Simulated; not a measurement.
## Sc3InC (Pm-3m): vibrational entropy S against temperature, fitted and tested on a withheld row

System: Sc3InC (Pm-3m), 3 Sc, 1 In and 1 C in the cell. Cell as run: a = 4.502, b = 4.502, c = 4.502 Å, angles 90.0, 90.0, 90.0°, 5 atoms. From the study “Sc3InC (Pm-3m): from the cell to its phonons”.

Method: DFT PBEsol, scalar-relativistic, plane waves, PAW; PAW set soft_1. Settings shared by all rows: cutoff 420 eV, 8×8×8 k-mesh, 4×4×4 q-mesh, Methfessel-Paxton occupations, smearing width 0.2 eV, PAW set soft 1. These are harmonic frequencies at zero temperature: anharmonic shifts, linewidths and thermal expansion are left out.

Harmonic thermodynamic functions per atom, from the density of states. Interpolated from a 4×4×4 q mesh.

Results; the value marked ? is withheld:

```
temperature (K)  vibrational entropy S (J/mol-atom/K)
              0                                  0.00
             50                                  1.70
            100                                  7.21
            200                                 17.93
            300                                 26.19
            400                                 32.62
            500                                 37.82
            600                                     ?
            700                                 45.88
            800                                 49.13
            900                                 52.01
           1000                                 54.59
```

**Question.** Fit the rows given and predict the vibrational entropy S at temperature = 600 K.

**Law.** At high temperature the harmonic entropy is S = 3R [ln(T/θ₀) + 1] + b/T², with kθ₀ the geometric mean of ħω, so S − 3R ln T is a straight line in 1/T² (3R = 24.943 J/(mol K), T in K). Only rows from 300 K up are used. In symbols, S − 3R ln T = c0 + c1 (10⁴/T²), with vibrational entropy S in J/mol-atom/K.

**Fit.** Least squares on 7 rows: the means are 0.0388556 for 10⁴/T² and -117.231 for S − 3R ln T; the sums about the means are Sxx = 0.00819644 and Sxy = 0.132212. So c1 = Sxy/Sxx = 16.1304 and c0 = -117.231 − c1 × 0.0388556 = -117.857.

```
temperature (K)    10⁴/T²  S − 3R ln T  computed     fit  computed − fit
            300   0.11111    -116.0817     26.19  26.207          -0.017
            400    0.0625    -116.8275     32.62  32.599           0.021
            500      0.04    -117.1935     37.82  37.802           0.018
            700  0.020408    -117.5262     45.88  45.878           0.002
            800  0.015625    -117.6069     49.13  49.132          -0.002
            900  0.012346    -117.6649     52.01  52.017          -0.007
           1000      0.01    -117.7129     54.59  54.607          -0.017
```

The intercept is 3R (1 − ln θ₀), so θ₀ = exp(1 − c0/3R) = 306 K, or 213 cm⁻¹.

**Prediction.** At temperature = 600 K, 10⁴/T² = 0.027778, the fit gives S − 3R ln T = -117.4089, so the law predicts 42.152 J/mol-atom/K. The computed value is 42.16 J/mol-atom/K, 0.008 above the prediction (under 0.1 % of it). The row lies between fitted rows, so this is an interpolation.

Measured cost: 22 min on 4 threads of Arm Neoverse V1, shared host (DFPT phonons, PBEsol, Sc3InC, 5 atoms, k-mesh 8×8×8, cutoff 420 eV, q-mesh 4×4×4).

[Logs are printed without paths, hosts, clocks, repeated set-up lines and the standing remarks that a program may print on its own settings, such as how far it seeks lower states.]

[Hosts, paths, dates, database ids (printed as entryN), source tags and the programs' standing remarks are cut or masked in the printed files.]
